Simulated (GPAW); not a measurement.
# PbSe (Clausthalite): optical spectrum from first principles

Aim: the dielectric function of PbSe (Clausthalite), and the optical constants that follow from it.

Method: DFT, PBE, plane-wave PAW (GPAW data sets), scalar-relativistic, RPA, optical limit, in GPAW 26.7.0.

## (1) Set-up

It takes space group Fm-3m (No. 225, cubic). Conventional cell: a = 6.121 Å, b = 6.121 Å, c = 6.121 Å, α = 90.00°, β = 90.00°, γ = 90.00°. Nearest to Pb lie 6 Se at 3.06 Å. Nearest to Se lie 6 Pb at 3.06 Å. Farther neighbours and most contacts between anions are not listed.

Structure file:

```cif
data_structure
_symmetry_space_group_name_H-M 'Fm-3m'
_symmetry_Int_Tables_number 225
_cell_length_a 6.1213
_cell_length_b 6.1213
_cell_length_c 6.1213
_cell_angle_alpha 90.000
_cell_angle_beta 90.000
_cell_angle_gamma 90.000
_cell_volume 229.37
loop_
_atom_site_label
_atom_site_type_symbol
_atom_site_symmetry_multiplicity
_atom_site_Wyckoff_symbol
_atom_site_fract_x
_atom_site_fract_y
_atom_site_fract_z
_atom_site_occupancy
Pb1 Pb 4 a 0.00000 0.00000 0.00000 1
Se1 Se 4 b 0.50000 0.00000 0.00000 1
```

## (2) Dielectric function, RPA

Transitions between filled and empty bands, summed over the zone, give the optical response, so mesh, band count and broadening shape it.

The induced potential is part of this response.

File df.py:

```python
from gpaw.response.df import DielectricFunction

df = DielectricFunction('full.gpw', frequencies={'type': 'nonlinear', 'domega0': 0.03, 'omega2': 8},
                        ecut=50,
                        eta=0.15,
                        nbands=38,
                        txt='df.txt')
for direction in ['x', 'z']:
    df.get_dielectric_function(xc='RPA', direction=direction, filename=f'df_{direction}.csv')
```

Started as:

```console
OMP_NUM_THREADS=1 python df.py
```

Log:

```text
Using integrator: PointIntegrator
NonLinearFrequencyDescriptor(from 0.000 to 49.845 eV, 465 points)
Nonperiodic BCs:  [False False False]
Using integrator: PointIntegrator
NonLinearFrequencyDescriptor(from 0.000 to 49.845 eV, 465 points)
Nonperiodic BCs:  [False False False]

Calculating chi0 body with:
    Ground state adapter containing:
    Number of spins: 1
    Number of kpoints: 1000
    Number of irreducible kpoints: 47
    Number of completely occupied states: 10
    Number of partially occupied states: 10

    Linear response parametrization:
    q_c: [0.0, 0.0, 0.0]
    Number of frequency points: 465
    Planewave cutoff: 50.0
    Number of bands: 38
    Number of planewaves: 59
    Broadening (eta): 0.15

Integrating chi0 body.

Symmetries of q_c:
    Direct symmetries (Uq -> q): 48
    Indirect symmetries (TUq -> q): 0
In total 48 allowed symmetries.

47 groups of equivalent kpoints. 95.3% reduction.

Integral kind: spectral function

Calculating chi0 optical extensions with:
    Ground state adapter containing:
    Number of spins: 1
    Number of kpoints: 1000
    Number of irreducible kpoints: 47
    Number of completely occupied states: 10
    Number of partially occupied states: 10

    Linear response parametrization:
    Number of frequency points: 465
    Planewave cutoff: 50.0
    Number of bands: 38
    Number of planewaves: 59
    Broadening (eta): 0.15
Integrating chi0 head and wings.

Symmetries of q_c:
    Direct symmetries (Uq -> q): 48
    Indirect symmetries (TUq -> q): 0
In total 48 allowed symmetries.

47 groups of equivalent kpoints. 95.3% reduction.

Integral kind: spectral function wings
```

The job ended after 9.7 s (1 thread of Intel Xeon Platinum 8375C at 2.90GHz (Ice Lake), shared host; peak memory 0.3 GiB).

Read-outs, printed or worked out from the files:

* electronic dielectric constant ε∞, mean over x, y and z (by symmetry where fewer were run): 27.40
* main peak of Im epsilon, first axis: 2.391 eV

Some rows of df_x.csv (energy; Re and Im without local fields; Re and Im with them):

```text
0.000000, 29.189474, 0.000000, 27.400599, 0.000000
0.460735, 20.177591, 3.103563, 18.440933, 3.034439
0.943989, 25.892161, 3.151176, 23.807059, 2.915057
1.451455, 25.950858, 11.887645, 23.740083, 11.117419
1.984998, 33.287208, 23.463780, 30.129005, 20.666185
2.546682, -11.522785, 39.527854, -9.182160, 38.565457
3.138794, -2.901358, 20.344231, -2.498552, 18.623256
3.763875, -11.900678, 12.992933, -10.968408, 13.290585
4.424758, -5.645976, 5.256502, -5.645941, 4.999397
5.124608, -3.230585, 3.849682, -3.377252, 3.588126
5.866977, -1.713475, 2.815414, -2.110358, 2.497798
6.655862, -0.553046, 2.932059, -1.026207, 2.321887
7.495775, -0.009640, 3.390328, -0.354401, 2.316636
8.391833, -1.155468, 3.204541, -0.771334, 2.405361
9.349861, -1.152066, 2.220768, -0.905498, 1.673179
10.376517, -0.988394, 1.767781, -0.542119, 1.264236
11.479449, -0.719200, 1.492898, -0.178708, 1.131107
12.667487, -0.639240, 0.964049, -0.181522, 0.914227
13.950874, -0.340093, 0.532083, -0.183157, 0.585230
```

Values under the direct gap are tails of Lorentzian lines. The Im ε, E ∥ x or z by photon energy; read off at these points:

photon energy (eV), Im ε, E ∥ x or z and a bar:
```
     0.00        0.0 
     0.24        7.9 #####
     0.50        2.6 ##
     1.00        3.6 ##
     1.50       11.1 #######
     2.00       21.2 #############
     2.39       50.2 ##############################
     2.50       43.5 ##########################
     3.00       16.5 ##########
     3.50       17.5 ##########
     4.00        7.0 ####
     4.50        5.0 ###
     5.00        3.5 ##
     5.50        3.0 ##
     6.00        2.4 #
     6.50        2.4 #
     7.00        2.6 ##
     7.50        2.3 #
     8.00        2.8 ##
     8.50        2.5 #
     9.00        2.0 #
     9.50        1.6 #
    10.00        1.7 #
    10.50        1.3 #
    11.00        1.3 #
    11.50        1.2 #
    12.00        1.1 #
    12.50        1.0 #
    13.00        1.1 #
    13.50        0.9 #
```

Table of Re ε, E ∥ x or z by photon energy:

```tsv
photon energy (eV)	Re ε, E ∥ x or z
0.0	27.4
0.5	18.8
1.0	24.6
1.5	23.6
2.0	30.0
2.5	-5.41
3.0	-3.61
3.5	-6.58
4.0	-9.29
4.5	-5.17
5.0	-3.68
5.5	-2.76
6.0	-1.84
6.5	-1.23
7.0	-0.893
7.5	-0.347
8.0	-0.670
8.5	-0.882
9.0	-0.897
9.5	-0.712
10.0	-0.738
10.5	-0.473
11.0	-0.443
11.5	-0.185
12.0	-0.331
12.5	-0.252
13.0	-0.238
13.5	-0.425
```

Values under the direct gap are tails of Lorentzian lines. Im ε, E ∥ x or z against photon energy; read off at these points:

```tsv
photon energy (eV)	without local fields	with local fields
0.00	0	0
0.24	8.06	7.94
0.50	2.64	2.57
1.00	3.90	3.60
1.50	11.9	11.1
2.00	24.1	21.2
2.36	54.9	49.6
2.39	54.7	50.2
2.50	45.2	43.5
3.00	17.8	16.5
3.50	18.5	17.5
4.00	6.97	7.00
4.50	5.28	4.99
5.00	3.76	3.52
5.50	3.30	3.05
6.00	2.76	2.40
6.50	2.87	2.36
7.00	3.41	2.64
7.50	3.40	2.32
8.00	3.85	2.79
8.50	3.19	2.49
9.00	2.58	1.97
9.50	2.27	1.57
10.00	2.07	1.69
10.50	1.79	1.32
11.00	1.62	1.29
11.50	1.50	1.16
12.00	1.15	1.06
12.50	0.977	0.963
13.00	0.877	1.07
13.50	0.595	0.868
```

The refractive index n and extinction k by photon energy:

```tsv
photon energy (eV)	n	k
0.0	5.23	0
0.5	4.34	0.295
1.0	4.98	0.362
1.5	4.98	1.12
2.0	5.77	1.84
2.5	4.38	4.97
3.0	2.57	3.20
3.5	2.46	3.56
4.0	1.08	3.23
4.5	1.00	2.49
5.0	0.840	2.09
5.5	0.823	1.85
6.0	0.769	1.56
6.5	0.846	1.39
7.0	0.972	1.36
7.5	1.00	1.16
8.0	1.05	1.33
8.5	0.938	1.33
9.0	0.796	1.24
9.5	0.712	1.10
10.0	0.745	1.14
10.5	0.681	0.968
11.0	0.679	0.951
11.5	0.702	0.823
12.0	0.624	0.849
12.5	0.610	0.790
13.0	0.655	0.817
13.5	0.520	0.834
```

Reflectivity at normal incidence, E ∥ x or z against photon energy; read off at these points:

```tsv
photon energy (eV)	reflectivity at normal incidence, E ∥ x or z (%)
0.00	46.1
0.50	39.3
1.00	44.5
1.50	46.2
2.00	53.1
2.50	67.3
2.59	67.8
3.00	55.3
3.50	60.0
3.94	71.5
4.00	70.7
4.50	60.6
5.00	56.8
5.50	51.3
6.00	44.7
6.50	36.7
7.00	32.1
7.50	25.2
8.00	29.7
8.50	32.0
8.70	35.0
9.00	33.1
9.50	31.4
10.00	31.3
10.17	34.3
10.50	27.6
11.00	27.1
11.50	21.4
12.00	25.7
12.50	24.1
13.00	23.1
13.50	30.8
13.69	34.3
```

Optical constants at common wavelengths, from n + ik = √ε:

```tsv
wavelength (nm)	n	k	R (%)	1/α
1550	4.69	0.216	42.1	570 nm
800	4.99	1.116	46.2	57 nm
633	5.76	1.679	52.5	30 nm
532	5.99	4.005	63.1	11 nm
405	2.74	3.132	53.9	10 nm
308	1.06	3.156	70.2	7.8 nm
193	0.84	1.434	38.3	11 nm
```

Below the direct gap, k and the depth come from the tails of the Lorentzian lines, not from transitions.

## (3) Outcome

| Quantity | Value |
| --- | --- |
| electronic dielectric constant ε∞, mean over x, y and z (by symmetry where fewer were run) (RPA) | 27.4 |
| main peak of Im epsilon, first axis | 2.39 eV |

**Reading.** At this level (PBE, RPA) PbSe has ε∞ = 27.4 and n = 4.69 at 1550 nm, and Im ε peaks at 2.4 eV. Local fields change the static value along x from 29.19 to 27.40 (-6 %). Distinct maxima of Im ε, read by a parabola through the highest points, lie at 0.25 eV (8.0), 2.39 eV (50) and 3.19 eV (19). Excitons and phonon-assisted transitions are missing; PBE gaps are as a rule too small, which pulls the onset down and ε∞ up, while the missing spin-orbit coupling works the other way with such heavy atoms. Spin-orbit coupling is left out although heavy atoms are present. The sum runs over mesh points, so small or evenly spaced maxima can still be ripples of the mesh.

[Machine, clock and banner lines and Python warnings are left out of the logs.]

[Logs are printed without paths, hosts, clocks, repeated set-up lines and the standing remarks that a program may print on its own settings, such as how far it seeks lower states.]

[Hosts, paths, dates, database ids (printed as entryN), source tags and the programs' standing remarks are cut or masked in the printed files.]
